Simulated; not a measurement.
# Be5Au with B on a Be site: unfolded bands

Wanted: the spectral function A(k,E) of Be5Au with B on a Be site along the parent's path. Spin–orbit coupling is left out of the bands throughout.

Method: DFT, PBEsol, plane-wave PAW, default files, scalar-relativistic.

This is a report of a sequence of runs, with most program output left out.

The database entry behind the starting cell is an old determination (1935), so it need not match the best structure at ambient conditions.

## 1. The host crystal

Symmetry: F-43m, No. 216, cubic system. Conventional cell: a = 6.097 Å, b = 6.097 Å, c = 6.097 Å, α = 90.00°, β = 90.00°, γ = 90.00°. Au has 16 Be at 2.53 to 2.64 Å nearest. Nearest to Be lie 12 Be at 2.53 Å and 4 Au at 2.64 Å. Be has 9 Be at 2.16 to 2.53 Å and 3 Au at 2.53 Å nearest. Farther neighbours are not listed.

## 2. The host crystal

The perfect host is the reference for the supercell.

File input.yaml:

```yaml
crystal:
  lattice:
    - [0.0, 3.0485, 3.0485]
    - [3.0485, 0.0, 3.0485]
    - [3.0485, 3.0485, 0.0]
  atoms:
    - { symbol: Au, position: [0.0, 0.0, 0.0] }
    - { symbol: Be, position: [0.75, 0.75, 0.75] }
    - { symbol: Be, position: [0.875, 0.375, 0.375] }
    - { symbol: Be, position: [0.375, 0.375, 0.375] }
    - { symbol: Be, position: [0.375, 0.375, 0.875] }
    - { symbol: Be, position: [0.375, 0.875, 0.375] }
kpoints:
  mp_grid: { grid: [6, 6, 6] }
scf:
  occupations: { method: fermi_dirac, width: 0.05 }
  n_extra_bands: 4
hamiltonian:
  xc: pbesol
  pseudopotentials: { kind: paw }
output:
  forces: true
  stress: true
```

Command:

```
$ dft run input.yaml --threads 4 --pin off --max-ram 10240MiB --backend cpu --events-out ev --progress --plain --runs-dir out
```

The job ended after 0.57 s (4 threads of AMD EPYC 7B13 (Zen 3), shared host; peak memory 0.4 GiB; 1.5 s of CPU time).

This step gave:

```
free energy             : -13459.5805 eV
energy at zero smearing : -13459.5773 eV
smearing term TS        : 0.006495 eV
Fermi energy            : 12.64 eV
symmetry operations     : 24
pressure                : -1.525 GPa
```

At -1.5 GPa the cell is away from the equilibrium volume of this level: left free, it would shrink.

## 3. Relaxation

System of this step: Be19BAu4. The cell holds 24 atoms: 4 Au, 19 Be and 1 B. Its edges and angles: a = 6.097 Å, b = 6.097 Å, c = 6.097 Å, α = 90.0°, β = 90.0°, γ = 90.0°. It derives from Be5Au. How the cell was made: dopant; site: Be; dopant: B. Nearest the centre at fractional (0.125, 0.875, 0.625): B22 at 0.00 Å, Be16 at 2.16 Å, Be19 at 2.16 Å, Be9 at 2.16 Å, Be10 at 2.16 Å, Be18 at 2.16 Å, Be14 at 2.16 Å, Be6 at 2.53 Å.

Atoms near a foreign or missing neighbour move off the ideal sites, so they are relaxed first.

File input.yaml:

```yaml
crystal:
  lattice:
    - [6.097, 0.0, 0.0]
    - [0.0, 6.097, 0.0]
    - [0.0, 0.0, 6.097]
  atoms:
    - { symbol: Au, position: [0.0, 0.0, 0.0] }
    - { symbol: Au, position: [0.5, 0.5, 0.0] }
    - { symbol: Au, position: [0.5, 0.0, 0.5] }
    - { symbol: Au, position: [0.0, 0.5, 0.5] }
    - { symbol: Be, position: [0.75, 0.75, 0.75] }
    - { symbol: Be, position: [0.25, 0.25, 0.75] }
    - { symbol: Be, position: [0.25, 0.75, 0.25] }
    - { symbol: Be, position: [0.75, 0.25, 0.25] }
    - { symbol: Be, position: [0.375, 0.625, 0.625] }
    - { symbol: Be, position: [0.875, 0.125, 0.625] }
    - { symbol: Be, position: [0.875, 0.625, 0.125] }
    - { symbol: Be, position: [0.375, 0.125, 0.125] }
    - { symbol: Be, position: [0.375, 0.375, 0.375] }
    - { symbol: Be, position: [0.875, 0.875, 0.375] }
    - { symbol: Be, position: [0.875, 0.375, 0.875] }
    - { symbol: Be, position: [0.375, 0.875, 0.875] }
    - { symbol: Be, position: [0.625, 0.625, 0.375] }
    - { symbol: Be, position: [0.125, 0.125, 0.375] }
    - { symbol: Be, position: [0.125, 0.625, 0.875] }
    - { symbol: Be, position: [0.625, 0.125, 0.875] }
    - { symbol: Be, position: [0.625, 0.375, 0.625] }
    - { symbol: B, position: [0.125, 0.875, 0.625] }
    - { symbol: Be, position: [0.125, 0.375, 0.125] }
    - { symbol: Be, position: [0.625, 0.875, 0.125] }
kpoints:
  mp_grid: { grid: [6, 6, 6] }
scf:
  occupations: { method: fermi_dirac, width: 0.05 }
  n_extra_bands: 25
hamiltonian:
  xc: pbesol
  pseudopotentials: { kind: paw }
output:
  forces: true
relax:
  f_tol: 0.04
  max_steps: 40
```

It took 33 s on 4 threads; peak memory 1.1 GiB.

This run has no spin polarisation although its electron count is odd.

Step by step:

```csv
step,energy less that of the first step (eV),largest force component (eV/Å)
1,0.0000,0.4477
2,-0.1842,0.2254
3,-0.2526,0.0479
4,-0.2552,0.0227
```

Forces are held to the 6 operations that the run works with; a distortion that breaks them can't arise in this run.

The atoms that moved most (Å):

```csv
atom,dx,dy,dz,length
Be10,0.078,-0.078,0.072,0.132
Be14,0.078,-0.072,0.078,0.132
Be18,0.072,-0.078,0.078,0.132
Be9,-0.067,0.067,-0.067,0.116
Be19,-0.067,0.067,-0.067,0.116
Be16,-0.067,0.067,-0.067,0.116
Au1,-0.020,0.020,0.108,0.111
Au4,-0.020,-0.108,-0.020,0.111
```

Numbers from this step:

- free energy: -53899.1554 eV
- energy at zero smearing: -53899.1395 eV
- smearing term TS: 0.03181 eV
- Fermi energy: 12.73 eV
- symmetry operations: 6

The relaxation ends 11 meV an atom lower, with a largest force component of 0.023 eV/Å.

## 4. Effective bands

The supercell folds the bands of 4 small cells together. Projecting each state on the small cell's wave vectors undoes that and gives the initial-state part of what angle-resolved photoemission maps, without matrix elements.

File input.yaml:

```yaml
crystal:
  lattice:
    - [6.097, 0.0, 0.0]
    - [0.0, 6.097, 0.0]
    - [0.0, 0.0, 6.097]
  atoms:
    - { symbol: Au, position: [-0.0032933382, 0.0032933382, 0.0176401868] }
    - { symbol: Au, position: [0.4918855553, 0.5081144447, -0.0081144447] }
    - { symbol: Au, position: [0.5176401868, 0.0032933382, 0.4967066618] }
    - { symbol: Au, position: [-0.0032933382, 0.4823598132, 0.4967066618] }
    - { symbol: Be, position: [0.7468669363, 0.7476889935, 0.7523110065] }
    - { symbol: Be, position: [0.2523110065, 0.2531330637, 0.7523110065] }
    - { symbol: Be, position: [0.2523110065, 0.7476889935, 0.2468669363] }
    - { symbol: Be, position: [0.7489857339, 0.2510142661, 0.2489857339] }
    - { symbol: Be, position: [0.3639798353, 0.6360201647, 0.6140384859] }
    - { symbol: Be, position: [0.8878336023, 0.1121663977, 0.6368415783] }
    - { symbol: Be, position: [0.8732018979, 0.6237403079, 0.1235287144] }
    - { symbol: Be, position: [0.3762596921, 0.1267981021, 0.1235287144] }
    - { symbol: Be, position: [0.3762596921, 0.3764712856, 0.3732018979] }
    - { symbol: Be, position: [0.8878336023, 0.8631584217, 0.3878336023] }
    - { symbol: Be, position: [0.8732018979, 0.3764712856, 0.8762596921] }
    - { symbol: Be, position: [0.3639798353, 0.8859615141, 0.8639798353] }
    - { symbol: Be, position: [0.6235287144, 0.6237403079, 0.3732018979] }
    - { symbol: Be, position: [0.1368415783, 0.1121663977, 0.3878336023] }
    - { symbol: Be, position: [0.1140384859, 0.6360201647, 0.8639798353] }
    - { symbol: Be, position: [0.6235287144, 0.1267981021, 0.8762596921] }
    - { symbol: Be, position: [0.624218071, 0.375781929, 0.6236591008] }
    - { symbol: B, position: [0.1240034603, 0.8759965397, 0.6240034603] }
    - { symbol: Be, position: [0.1236591008, 0.375781929, 0.124218071] }
    - { symbol: Be, position: [0.624218071, 0.8763408992, 0.124218071] }
kpoints:
  mp_grid: { grid: [6, 6, 6] }
scf:
  occupations: { method: fermi_dirac, width: 0.05 }
  n_extra_bands: 25
hamiltonian:
  xc: pbesol
  pseudopotentials: { kind: paw }
output:
  forces: true
  stress: true
  dos:
    projected:
      site_lists:
        Au: [0, 1, 2, 3]
        Be: [4, 5, 6, 7, 8, 9, 10, 11, 12, 13, 14, 15, 16, 17, 18, 19, 20, 22, 23]
        B: [21]
    de: 0.05
    e_range: [-30, 12]
    method: { smearing: { sigma: 0.1, scheme: gaussian } }
  eigenstates:
    kpoints:
      - [0.0, 0.0, 0.0]
      - [0.0, 0.0, -0.1]
      - [0.0, 0.0, -0.2]
      - [0.0, 0.0, -0.3]
      - [0.0, 0.0, -0.4]
      - [0.0, 0.0, -0.5]
      # [... 32 more points ...]
      - [0.25, 0.0, 0.0]
      - [0.125, 0.0, 0.0]
    e_range: [-9.0, 4.0]
    unfold: { supercell_matrix: [[-1, 1, 1], [1, -1, 1], [1, 1, -1]] }
```

Run time: 35 s. Hardware: 4 threads; peak memory 1.3 GiB.

Numbers from this step:

- pressure: -2.965 GPa
- zero of energy: Fermi level
- share of occupied states in no projected shell: 0.1677 of the occupied states in the window
- DOS at the Fermi level: 3.857 states/eV/cell

A(k,E), total over k along the path and E. Zero: Fermi level.

Values in eV⁻¹, 12 rows by 16 columns, each cell a mean:
```
1.4 2.3 0.5 0.3 0.7 0.9 0.3 0.7 1.3 1.2 1.8 0.4 0.5 0.8 0.5 0.6
2.2 1.0 0.2 0.1 0.2 0.9 1.1 1.3 1.8 1.8 0.7 0.4 0.7 0.8 1.2 0.2
1.5 0.1 0.0 0.0 0.0 0.1 1.3 0.8 1.6 2.1 2.4 1.8 1.6 0.7 0.2 0.0
0.2 0.3 0.0 0.0 0.0 0.4 0.4 0.9 0.3 0.1 0.2 0.7 0.5 0.6 0.1 0.0
0.8 0.6 0.5 0.3 0.5 0.5 0.1 0.6 0.9 0.9 0.2 0.0 0.0 0.2 1.0 0.4
2.0 0.8 0.4 0.6 0.4 0.1 0.2 0.4 1.2 1.6 1.8 0.9 0.1 0.5 0.8 0.6
0.1 1.7 0.5 0.4 0.8 0.9 1.2 0.7 0.7 0.2 0.6 1.2 1.7 0.6 0.2 0.7
0.3 0.7 2.4 0.7 0.5 0.8 0.7 1.2 0.3 0.3 0.5 0.8 0.9 0.9 0.2 0.3
0.7 0.5 0.8 1.7 1.6 1.1 0.9 0.7 0.8 0.8 0.8 0.3 0.2 0.9 1.6 1.8
0.4 0.4 1.3 3.2 2.4 1.8 1.7 0.9 0.4 0.4 0.5 2.1 2.5 2.1 2.7 2.8
3.8 3.6 2.4 0.7 1.5 2.0 2.0 3.0 4.0 3.7 3.7 2.4 2.0 2.0 0.8 1.1
0.3 0.6 1.2 1.7 1.7 1.6 1.7 0.9 0.3 0.3 0.6 0.8 0.6 1.3 2.7 1.7
```
Columns: k along the path (Å⁻¹) from 0 to 4.62 (not evenly spaced); rows upwards: E (eV) from -8.7 to 3.7.

Peaks of A(k,E) at the labelled points: for each region the eleven nearest the zero at most, each over 6 % of that point's highest, less those above the energy where the solved bands run out; weight and spread sum the levels within three half widths or 0.3 eV, so near peaks share levels. Peaks of the spectral function, the first 40 of 65 rows:

```csv
point,weight on,E (eV),A (1/eV),weight near the peak,rms spread of levels (eV)
Γ,total,-7.4,17.16,2.711,0.005
Γ,total,-6.94,11.46,1.852,0.039
Γ,total,-4.8,4.39,0.729,0.033
Γ,total,-3.94,1.77,0.272,0
Γ,total,-2.14,1.331,0.178,0
Γ,total,-1.82,6.606,1.036,0
Γ,total,-1.4,9.484,1.757,0.021
Γ,total,1.2,6.041,0.922,0
Γ,total,1.74,14.09,2.878,0.034
Γ,total,2.94,7.935,1.274,0
X,total,-6.48,6.757,3.882,0.152
X,total,-6.28,9.572,2.906,0.093
X,total,-5.48,2.173,0.315,0
X,total,-5,4.72,1.757,0.087
X,total,-4.84,6.751,1.757,0.087
X,total,-3.94,1.637,0.243,0
X,total,-3.46,4.146,0.66,0
X,total,-2.14,1.796,0.274,0
X,total,-1.82,2.077,0.321,0
X,total,-1.38,2.507,0.414,0.014
X,total,2.94,1.501,0.242,0
U,total,-3.02,2.383,0.667,0.142
U,total,-2.74,1.771,0.68,0.144
U,total,-1.46,0.734,0.111,0
U,total,-0.44,5.453,0.861,0
U,total,1.5,0.45,0.104,0.14
U,total,2.14,1.07,0.632,0.124
U,total,2.42,3.201,0.926,0.187
U,total,2.68,2.114,1.157,0.219
U,total,2.94,2.813,1.108,0.152
U,total,3.06,3.064,0.814,0.069
U,total,3.42,1.083,0.305,0.13
K,total,-3.02,2.383,0.667,0.142
K,total,-2.74,1.771,0.68,0.144
K,total,-1.46,0.734,0.111,0
K,total,-0.44,5.453,0.861,0
K,total,1.5,0.45,0.104,0.14
K,total,2.14,1.07,0.632,0.124
K,total,2.42,3.201,0.926,0.187
K,total,2.68,2.114,1.157,0.219
```

The DOS has structure finer than the step of the table below, so its rows give means over 1 eV, whole bins alone (the curve runs from -13.8 to 5.97 eV). Peaks (eV: height): total -7.8: 18.1, -7.3: 20.6, -6.4: 32.0, 4.8: 10.9; Au 5d -7.3: 16.6, -6.4: 28.9; Be 2s -9.5: 3.00, -7.8: 6.09, -4.3: 3.61, -3.6: 3.53; Be 2p* -2.7: 4.81, 2.7: 5.31, 4.2: 4.93, 5.1: 6.61; Au 6s -10.4: 1.00, -9.9: 1.22, -9.5: 1.44, -6.6: 1.48.

* holds the states left over by the projection beside any projected weight of its own, shared among the starred shells. Table of DOS by E, zero at the Fermi level; means over each step; 7 of 8 lines; values in states/eV/cell:

| E (eV) | total | Au 5d | Be 2s | Be 2p* | Au 6s | B 2p | Au 6p* |
| --- | --- | --- | --- | --- | --- | --- | --- |
| -13 | 0 | 0 | 0 | 0 | 0 | 0 | 0 |
| -12 | 0.892 | 0.0105 | 0.524 | 0.00573 | 0.197 | 0.00312 | 0.00275 |
| -11 | 1.70 | 0.0439 | 0.933 | 0.0169 | 0.360 | 0.0241 | 0.00873 |
| -10 | 3.45 | 0.243 | 1.91 | 0.0491 | 0.883 | 0.141 | 0.0201 |
| -9 | 4.21 | 0.785 | 2.17 | 0.0884 | 0.743 | 0.203 | 0.0314 |
| -8 | 11.9 | 6.40 | 4.17 | 0.356 | 0.355 | 0.451 | 0.0977 |
| -7 | 20.6 | 17.0 | 1.52 | 0.687 | 0.836 | 0.359 | 0.151 |
| -6 | 11.7 | 8.84 | 1.19 | 0.396 | 0.842 | 0.247 | 0.0939 |
| -5 | 6.51 | 2.14 | 2.23 | 0.778 | 0.445 | 0.584 | 0.175 |
| -4 | 7.97 | 1.65 | 2.98 | 1.84 | 0.285 | 0.698 | 0.397 |
| -3 | 7.40 | 0.707 | 1.89 | 3.22 | 0.332 | 0.515 | 0.682 |
| -2 | 3.67 | 0.268 | 0.613 | 1.96 | 0.138 | 0.251 | 0.414 |
| -1 | 2.80 | 0.343 | 0.738 | 1.21 | 0.0517 | 0.177 | 0.256 |
| 0 | 4.04 | 0.322 | 0.714 | 2.14 | 0.0798 | 0.269 | 0.450 |
| 1 | 4.29 | 0.235 | 1.16 | 2.02 | 0.158 | 0.185 | 0.426 |
| 2 | 6.84 | 0.254 | 1.84 | 3.21 | 0.452 | 0.302 | 0.678 |
| 3 | 7.78 | 0.222 | 2.12 | 3.93 | 0.359 | 0.234 | 0.829 |
| 4 | 7.77 | 0.167 | 2.09 | 4.10 | 0.315 | 0.195 | 0.864 |
| 5 | 9.25 | 0.126 | 1.89 | 5.62 | 0.214 | 0.188 | 1.18 |

Sums over each group's atoms; a table of it gives point samples, which can step over narrow peaks. The DOS of the group by E, zero at the Fermi level; values in states/eV:

```
E (eV)  Au: Au 5d  Be: Be 2s  Au: Au 6s  B: B 2p  B: B 2s
   -13          0          0          0        0        0
   -12    0.00568      0.471      0.178  0.00161    0.102
   -11     0.0411      0.538      0.203   0.0104    0.295
   -10      0.246       2.08      0.990    0.175    0.183
    -9      0.626       1.74      0.718    0.168    0.162
    -8       7.01       5.07      0.370    0.574   0.0778
    -7       13.1       1.37      0.656    0.264   0.0628
    -6       5.15       1.32      0.658    0.244   0.0643
    -5       2.31       2.29      0.427    0.548    0.142
    -4       1.39       2.56      0.242    0.504    0.105
    -3      0.649       1.64      0.275    0.426   0.0314
    -2      0.166      0.373     0.0745    0.162   0.0104
    -1      0.474       1.07     0.0656    0.196   0.0238
     0      0.338      0.721     0.0826    0.280    0.112
     1      0.208       1.04      0.105    0.152   0.0948
     2      0.269       1.98      0.503    0.314    0.139
     3      0.172       1.53      0.230    0.170   0.0746
     4      0.157       1.89      0.310    0.185   0.0334
     5      0.136       1.97      0.210    0.187   0.0122
```

This run's widths, added to any smearing of the DOS itself: Gaussian 0.15 eV, Lorentzian 0.2 eV plus 0.05 an eV of depth. The intensity by binding energy, zero at the Fermi level; values in % of the maximum within 13 eV:

```
binding energy (eV)  21.2 eV  150 eV  1486.7 eV  5414.7 eV  9251.7 eV
               -1.0    0.587   0.704      0.429      0.433      0.442
               -0.5    0.872    1.05      0.573      0.579      0.595
                0.0     3.90    4.73       1.81       1.85       1.94
                0.5     5.99    7.07       2.74       2.81       2.95
                1.0     5.92    7.63       3.13       3.15       3.25
                1.5     5.52    6.58       2.85       2.91       3.04
                2.0     5.92    6.77       2.81       2.92       3.12
                2.5     10.4    12.4       4.64       4.85       5.25
                3.0     12.3    15.9       6.25       6.43       6.83
                3.5     15.7    21.5       8.88       9.00       9.40
                4.0     18.0    24.8       11.7       11.7       12.0
                4.5     22.1    29.5       15.6       15.6       15.9
                5.0     22.6    28.7       18.0       18.1       18.4
                5.5     25.8    30.3       23.1       23.3       23.7
                6.0     48.9    51.7       47.5       47.6       48.0
                6.5     97.9    97.9       98.0       98.0       98.0
                7.0     84.0    85.8       82.9       82.8       82.7
                7.5     66.3    71.4       63.2       63.0       62.9
                8.0     44.9    54.2       40.0       39.8       39.9
                8.5     23.1    32.1       19.0       19.1       19.5
                9.0     13.0    20.7       10.1       10.4       11.0
                9.5     9.15    16.8       6.54       6.96       7.77
               10.0     6.65    13.8       4.40       4.80       5.56
               10.5     4.62    10.9       2.96       3.24       3.83
               11.0     2.84    8.87       2.09       2.26       2.65
               11.5        -    8.42       1.68       1.81       2.17
               12.0        -    4.99       1.17       1.26       1.47
               12.5        -    2.44      0.824      0.862      0.952
               13.0        -    1.50      0.643      0.663      0.710
               13.5        -    1.09      0.528      0.541      0.572
```

Maxima picked by a test of local sharpness, so broad peaks and shoulders can be missing; peaks within 0.45 eV of a curve's cut are left out. Valence peaks, by row:

```csv
photon energy (eV),binding energy (eV),height (% of the maximum within 13 eV),main shell,its share (%)
21.2,6.6,100,Au 5d,96.24
21.2,1.05,6.004,Au 5d,47.98
21.2,0.3,6.464,Au 5d,39.1
150,6.6,100,Au 5d,91.36
150,1.05,7.722,Be 2s,50.15
150,0.3,7.502,Be 2s,45.02
1487,6.6,100,Au 5d,99.12
5415,6.6,100,Au 5d,98.43
9252,6.6,100,Au 5d,97.33
```

(Continued in part 2 of 2.)

[Logs are printed without paths, hosts, clocks, repeated set-up lines and the standing remarks that a program may print on its own settings, such as how far it seeks lower states.]

[Hosts, paths, dates, database ids (printed as entryN), source tags and the programs' standing remarks are cut or masked in the printed files.]

[Maps of the electrostatic potential energy from the program leave out the sawtooth potential of an applied field or a dipole correction, so their vacuum need not be flat; work functions include it.]
